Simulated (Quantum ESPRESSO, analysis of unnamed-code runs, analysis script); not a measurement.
Computed results, one entry a study. Some values are withheld and marked by numbers in brackets.

**V_O in Al2O3 (R-3c): levels and formation energies (Quantum ESPRESSO)**

The cell holds 79 atoms: 32 Al and 47 O. Its edges and angles: a = 10.220 Å, b = 10.220 Å, c = 10.220 Å, α = 55.4°, β = 55.4°, γ = 55.4°. It derives from Al2O3 (space group R-3c). Nearest the centre at fractional (0.625, 0.278, 0.472): Al2 at 2.12 Å, Al41 at 2.12 Å, Al53 at 2.14 Å, Al52 at 2.15 Å, O16 at 2.41 Å, O79 at 2.41 Å, O18 at 2.55 Å, O57 at 2.55 Å. The cell carries charge +2.

| Property | Result |
| --- | --- |
| method | Quantum ESPRESSO plane-wave DFT, PBEsol, GBRV 1.5 PBEsol potentials; relaxation of all atoms of a defect supercell at fixed charge in a uniform background (and 2 further levels or steps) |
| program | Quantum ESPRESSO 7.5 and analysis script |
| settings of one run | k points one point (1/4, 1/4, 1/4), cutoff 544.228 eV, 192 bands, potential files Al: al_pbesol_v1.uspp.F.UPF, O: o_pbesol_v1.2.uspp.F.UPF, valence Al: 3.0, O: 6.0 e, potential kinds Al: us, O: us, strain -0.007 linear, eps taken at zero strain, pp set GBRV 1.5 PBEsol, ecut scale 0.9, cell from relaxed with Quantum ESPRESSO at this level in an earlier run |
| cost | 3 runs, 9.9 min in all on 4 MPI ranks of Arm Neoverse V2, shared host (the runs of this entry) |
| notes | The cell carries charge +2 in a uniform background. What this leaves open: one k-point off the zone centre stands for the whole zone; PBEsol makes the gap too small and tends to spread out bound carriers. |
| gap of the host | [1] |
| level (plus 2/plus 1) | 2.29 eV above the valence top |
| level (plus 1/0) | 2.71 eV above the valence top |
| formation energy at charge plus 2, Fermi level at the valence top, the exchanged atoms from their elements | 1.79 eV |
| formation energy at charge plus 1, Fermi level at the valence top, the exchanged atoms from their elements | 4.08 eV |
| formation energy at charge 0, Fermi level at the valence top, the exchanged atoms from their elements | 6.79 eV |

Q: Give the missing entries.

[1] gap of the host (Al2O3): 6.25 eV. With Quantum ESPRESSO, V_O has (+2/+1) at 2.29 and (+1/0) at 2.71 eV above the valence top, in a gap of 6.25 eV (charges 0 to +2 were run).

[Hosts, paths, dates, database ids (printed as entryN), source tags and the programs' standing remarks are cut or masked in the printed files.]
